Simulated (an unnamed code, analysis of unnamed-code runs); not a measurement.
## V_Si-N_Si in Si (Fd-3m): charge-transition levels and formation energies

Charge states of V_Si-N_Si in Si (Fd-3m), set against the band edges. Model: a cell of 216 host atoms with 1 site emptied and 1 N put on a site of the host.

Calculated with the unnamed code; place-levels on r2SCAN runs: charge-transition levels and formation energies with image-charge correction and potential alignment at the atomic sites.

**Measured values to reproduce.**

“Enhanced near-infrared absorber: two-step fabricated structured black silicon and its device application” (2018, pmc:6179974) reports for Si, diamond cubic, by absorptance spectroscopy with Tauc analysis (unstructured n-type silicon wafer, reference for black silicon, 300 K): band gap (indirect optical gap from Tauc plot of Kubelka-Munk function) 1.12 eV [Extrapolated Tauc tangent of Kubelka-Munk function at room temperature; phonon-assisted …].

## Step 1: Starting point

The cell holds 215 atoms: 214 Si and 1 N. Cell: a = 16.333 Å, b = 16.333 Å, c = 16.333 Å, α = 90.0°, β = 90.0°, γ = 90.0°. It derives from Si (space group Fd-3m). Nearest the centre at fractional (0.375, 0.375, 0.375): N105 at 1.18 Å, Si16 at 2.97 Å, Si78 at 2.97 Å, Si31 at 2.97 Å, Si106 at 2.97 Å, Si108 at 2.97 Å, Si107 at 2.97 Å, Si35 at 4.03 Å.

Screening for the image-charge correction: ε∞ = 13.32, ε0 = 13.32, computed on the host (DFPT, PBEsol, on the r2SCAN cell), and a cell off the functional's own equilibrium shifts the ionic part.

The cell's shortest repeat is 16.3 Å.

## Step 2: Charge states

A transition level is the Fermi level at which two charge states cost the same, so each charge needs its own total energy, at its own relaxed structure.

Each atom starts 0.05 Å or so off its site in a random direction: a symmetric start keeps its symmetry, and would miss off-centre moves and Jahn–Teller distortions. Forces are taken at the zone centre alone. The cell holds 1 electron more than the neutral one, with a uniform background that keeps it neutral on the whole.

The sampling was tested on the host first: at the k-points planned (1x1x1 Gamma-centred) its energy lies 0.013 eV an atom from the dense-mesh value, under the bound of 0.02 eV set for this test; that bounds the host's error, not the defect's.

One of the inputs; charge, spin and start change from state to state.

File qm1.relax_smeared/input.yaml:

```yaml
crystal:
  lattice:
    - [5.44424623, 0.0, 0.0]
    - [0.0, 5.44424623, 0.0]
    - [0.0, 0.0, 5.44424623]
  atoms:
    - { symbol: Si, position: [0.0, 0.0, 0.0] }
    - { symbol: Si, position: [0.0, 0.5, 0.5] }
    - { symbol: Si, position: [0.5, 0.0, 0.5] }
    - { symbol: Si, position: [0.5, 0.5, 0.0] }
    - { symbol: Si, position: [0.25, 0.25, 0.25] }
    - { symbol: Si, position: [0.25, 0.75, 0.75] }
    - { symbol: Si, position: [0.75, 0.25, 0.75] }
    - { symbol: Si, position: [0.75, 0.75, 0.25] }
  supercell: [3, 3, 3]
  defects: [{ vacancy: 108 }, { substitution: { at: 104, symbol: "N" } }]
total_charge: -1
basis:
  ecutwfc: 500
  xc_grid: 2
hamiltonian:
  xc: r2scan
kpoints:
  mp_grid: { grid: [1, 1, 1] }
scf:
  occupations: { method: fermi_dirac, width: 0.01 }
  max_iter: 60
output:
  forces: true
  charged_corrections:
    epsilon: 13.32
    static_epsilon: 13.32
    defect_position: [0.375, 0.375, 0.375]
relax:
  f_tol: 0.01
  max_steps: 80
  random_displacement: { amplitude: 0.05, seed: 4211 }
checkpoint:
  write: "../qm1.relax_smeared.run"
  compress: false
  write_wavefunctions: true
  write_every: 100000
```

On the command line:

```console
> dft run input.yaml --threads 12 --pin off --max-ram 56524MiB --backend cuda --events-out ev --progress --plain --runs-dir out
```

The run of this state that the levels use, under r2SCAN:

File qm1.point/input.yaml:

```yaml
crystal:
  checkpoint: "../qm1.relax_smeared.run"
  host: checkpoint
total_charge: -1
basis:
  ecutwfc: 500
  xc_grid: 2
hamiltonian:
  xc: r2scan
kpoints:
  mp_grid: { grid: [1, 1, 1] }
scf:
  occupations: { method: fermi_dirac, width: 0.01 }
  max_iter: 60
output:
  forces: true
  eigenvalues: true
  charged_corrections:
    epsilon: 13.32
    static_epsilon: 13.32
    defect_position: [0.375, 0.375, 0.375]
  eigenstates: { localisation: true }
  populations: true
  band_densities: [{ bands: [v1, v1] }, { bands: [c1, c1] }]
  write_density: true
  write_potential: true
  volumetric_format: npy
checkpoint:
  read: "../qm1.relax_smeared.run"
  write: "../qm1.point.run"
  compress: false
  write_wavefunctions: false
  write_every: 100000
```

Relaxations under r2SCAN at the zone centre alone; times on 1 × NVIDIA GB200 with 12 threads of Arm Neoverse V2, shared host:

| charge | moment (μB) | occupations | outcome | steps | largest displacement against the far atoms (Å) | time |
| --- | --- | --- | --- | --- | --- | --- |
| 0 | 1 | fermi-dirac | converged | 8 | 0.58 | 49 s |
| −1 | 0 | fermi-dirac | converged | 7 | 0.70 | 28 s |
| −1 | 2 | fermi-dirac | converged | 5 | 0.58 | 34 s |

Single points under r2SCAN at the zone centre alone; times on 1 × NVIDIA GB200 with 12 threads of Arm Neoverse V2, shared host:

| charge | moment (μB) | occupations | outcome | time |
| --- | --- | --- | --- | --- |
| 0 | 1 | fermi-dirac | converged | 23 s |
| −1 | 0 | fermi-dirac | converged | 9.2 s |
| −1 | 2 | fermi-dirac | converged | 27 s |

Distances (Å) from the ideal centre to the nearest atoms after relaxation with r2SCAN:

| charge | moment (μB) | 1. | 2. | 3. | 4. | 5. | 6. |
| --- | --- | --- | --- | --- | --- | --- | --- |
| −1 | 0 | N 1.76 | Si 2.48 | Si 2.70 | Si 2.71 | Si 2.71 | Si 2.78 |
| −1 | 2 | N 1.75 | Si 2.69 | Si 2.70 | Si 2.70 | Si 2.81 | Si 2.81 |
| 0 | 1 | N 1.75 | Si 2.70 | Si 2.70 | Si 2.71 | Si 2.75 | Si 2.75 |

## Step 3: place-levels, r2SCAN

A charged cell interacts with its images and the background, and its potential has another zero than the host's. place-levels removes the first by a point-charge model, screened by the static dielectric constant since the ions have relaxed around the charge, and the second by comparing potentials at atoms far from the defect.

The host is a run of the defect-free crystal in the same cutoffs, grids and k-points, so that basis and sampling errors cancel in part in the differences. The host is run in a cell of 8 atoms on a matching mesh. Its band edges are searched through the zone by a band path, so the gap is smaller than, or equal to, that on the mesh. Chemical potentials are energies per atom of Si (diamond) and N (N2 molecule), run with the same functional and cutoff.

File levels.point.yaml:

```yaml
host:
  run: host.point.run
states: [q0_M1.point.run, qm1.point.run, qm1_M2.point.run]
geometry_from:
  q0_M1.point.run: q0_M1.relax_smeared.run
  qm1.point.run: qm1.relax_smeared.run
  qm1_M2.point.run: qm1_M2.relax_smeared.run
chemical_potentials:
  Si:
    energy: -639.066011
    dataset: "<sha256 of the dataset>"
  "N":
    energy: -384.812052
    dataset: "<sha256 of the dataset>"
epsilon: 13.32
static_epsilon: 13.32
vertical:
  - { from: qm1.point.run, to: qm1.point_neutral.run }
  - { from: qm1_M2.point.run, to: qm1_M2.point_neutral.run }
```

On the command line:

```console
> dft place-levels levels.point.yaml -- --threads 12 --pin off --max-ram 56524MiB --backend cuda --max-vram 157GiB
```

Numbers of over 12 decimals in the logs are rounded to 6 here.

The log of the run:

```text
[... repeated set-up lines and file paths are left out, and long positions are rounded to six places ...]
(0/-1) 0.614 eV above the valence edge, 0.152 eV under the conduction edge
formation energy of charge 0: +3.015 eV with the Fermi level at the valence edge
formation energy of charge -1: +3.629 eV with the Fermi level at the valence edge
vertical -1 to 0: no energy, since no alignment is typed
  the change from vertical[0].from (qm1.point.run) to vertical[0].to (qm1.point_neutral.run): by its potential at epsilon 13.32 it stands at 0.455 0.463 0.453, with an rms radius of about 5.0 Å (2.9 2.9 2.9 Å across the planes of the cell's vectors); [...]
vertical -1 to 0: no energy, since no alignment is typed
  the change from vertical[1].from (qm1_M2.point.run) to vertical[1].to (qm1_M2.point_neutral.run): by its spins about the atoms it stands at 0.498 0.497 0.349, with an rms radius of about 4.3 Å (2.3 2.4 2.8 Å across the planes of the cell's vectors); [...]
  edges by r2scan, gap 0.767 eV; the host is sampled to repeats of 16.33 Å
  the defect's cells are sampled to repeats of 16.33 Å, like sampling
  charge 0: +0.000 eV for its dipole among its images, +0.000 omitted
  charge -1: -137132.4326 eV with its correction of +0.173 eV, at epsilon 13.32, aligned at sites: -0.0787 eV, mean over 100 atomic sites at or beyond 8.17 Å from the defect at [0.3750, 0.3750, 0.3750], with -0.000000 for the charge's moments and without [...]
  charge -1: states[1] (qm1.point.run) stands 0.047 eV higher, with a moment of 0.00 μB against 2.00
  of states[0] (q0_M1.point.run): its only k-point is the zone centre, where a defect's energies can be off by tenths of an eV or more: see "From the zone centre to a mesh" in the quickstart; [...]
  of states[2] (qm1_M2.point.run): its only k-point is the zone centre, where a defect's energies can be off by tenths of an eV or more: see "From the zone centre to a mesh" in the quickstart; [...]
  of states[1] (qm1.point.run): it parts from the run at its places by a charge that spreads by about 2.9 Å along one vector (2.8 Å or more is wide), by its potential at epsilon 13.32, taken for that of held ions (one typed too small widens it), where the [...]
  of vertical[0].from (qm1.point.run): its only k-point is the zone centre, where a defect's energies can be off by tenths of an eV or more: see "From the zone centre to a mesh" in the quickstart; [...]
  of vertical[0].to (qm1.point_neutral.run): its only k-point is the zone centre, where a defect's energies can be off by tenths of an eV or more: see "From the zone centre to a mesh" in the quickstart; [...]
  of vertical[1].from (qm1_M2.point.run): its only k-point is the zone centre, where a defect's energies can be off by tenths of an eV or more: see "From the zone centre to a mesh" in the quickstart; [...]
```

Elapsed: 0.94 s, on 12 threads of Arm Neoverse V2, shared host.

Levels between the charges placed, in eV above the valence top:

|  | gap (eV) | (0/−1) |
| --- | --- | --- |
| r2SCAN | 0.77 | 0.61 |

Corrections by state:

| charge | moment (μB) | image terms and alignment (eV) | band filling (eV) | ε used | over the lowest of its charge, as the program ranks them, band filling apart (eV) |
| --- | --- | --- | --- | --- | --- |
| 0 | 1.0 | 0.000 | - | - | 0.000 |
| −1 | 2.0 | 0.172 | - | 13.32 | 0.000 |
| −1 | 0.0 | 0.172 | - | 13.32 | 0.047 |

The charged structures listed were also run neutral, and place-levels reads from each pair, by the potential or the spins, how wide the charge is by which they differ; that can be the carrier of either run.

| charge | rms radius (Å) | spread where it is widest against the cell (Å) | wide from (Å) | reading |
| --- | --- | --- | --- | --- |
| −1 | 4.3 | 2.76 | 2.83 | narrow |

The neutral runs of these pairs need not share the spin of the lowest neutral state, and very wide values only mean spread over the cell.

From the program's caveats on the states, each cut to its opening words:

- charge 0 (1 μB), −1 (2 μB), −1: its only k-point is the zone centre, where a defect's energies can be off by tenths of an eV or more
- charge 0 (1 μB): its displacements don't fall off away from the defect: farther atoms stand 0.02 Å off the host's places
- charge 0 (1 μB), −1 (2 μB): flagged: stability check not made
- charge −1 (2 μB): its displacements don't fall off away from the defect: farther atoms stand 0.016 Å off the host's places
- charge −1: it parts from the run at its places by a charge that spreads by about 2.9 Å along one vector (2.8 Å or more is wide), by its potential at epsilon 13.32, taken [...]
- charge −1: its displacements don't fall off away from the defect: farther atoms stand 0.022 Å off the host's places

Chemical potentials of the elements' reference phases, run alike. Formation energies (elemental references), with the Fermi level at the valence top and at the conduction bottom (gap 0.77 eV):

| charge | at valence top (eV) | at conduction bottom (eV) | correction included (eV) |
| --- | --- | --- | --- |
| 0 | 3.01 | 3.01 | 0.00 |
| −1 | 3.63 | 2.86 | 0.17 |

```csv
Fermi level (eV),lowest formation energy (eV)
0.00,3.01
0.07,3.01
0.14,3.01
0.21,3.01
0.28,3.01
0.35,3.01
0.42,3.01
0.49,3.01
0.56,3.01
0.63,3.00
0.70,2.93
0.77,2.86
```

## Step 4: Results

```yaml
gap_of_the_host: 0.77 eV (r2SCAN)
level_0_minus_1: 0.61 eV above the valence top
lowest_of_the_charges_placed_just_above_the_valence_top_0p02_ev: 0
lowest_of_the_charges_placed_just_below_the_conduction_bottom_0p02_ev: −1
lowest_formation_energy_at_mid_gap_of_the_charges_run_elemental_references: 3.01 eV
```

Of the charges placed (−1 and 0), the lowest changes at 0.61 eV (0/−1) above the valence top, in a gap of 0.77 eV. (0/−1) lies nearer to a band edge than the share of the finite-size correction in it (0.17 eV), and that correction holds for a localised charge alone. Charges above 0 and below −1 were not placed, so these runs say nothing of levels that involve them. States placed: 0 at 1 μB; −1 at 2 μB and 0 μB. Other spin states or structures, where not listed, weren't placed. N is taken at its element; compounds, which aren't counted here, bound the chemical potentials and would shift these formation energies. Keep in mind: r2SCAN makes the gap too small and tends to spread out bound carriers; where a gas molecule sets a chemical potential or the host's formation energy, its binding is uncorrected.

Computed beside measured:

```
                             quantity  measured           r2SCAN
band gap (least gap of the host) (eV)      1.12  0.77 (-0.35 eV)
```

Measured values from pmc:6179974 (2018).

How well it matches: The band gap is off by -0.35 eV: fair agreement. Local and semilocal functionals usually give gaps below the measured ones. An optical gap can lie under the band gap by the exciton's binding. Zero-point and thermal motion shift the measured gap.

[Logs are printed without paths, hosts, clocks, repeated set-up lines and the standing remarks that a program may print on its own settings, such as how far it seeks lower states.]

[Hosts, paths, dates, database ids (printed as entryN), source tags and the programs' standing remarks are cut or masked in the printed files.]

[Where a table of states has a column of steps, it counts the stored structures, which are thinned; the runs took as many ionic steps or more.]

[A defect's name tells the site on which it was built; relaxed atoms can leave that site.]

[For some hosts the program warned that the k-mesh of the response run may be too coarse for force constants and the static dielectric constant; such warnings are not shown here.]
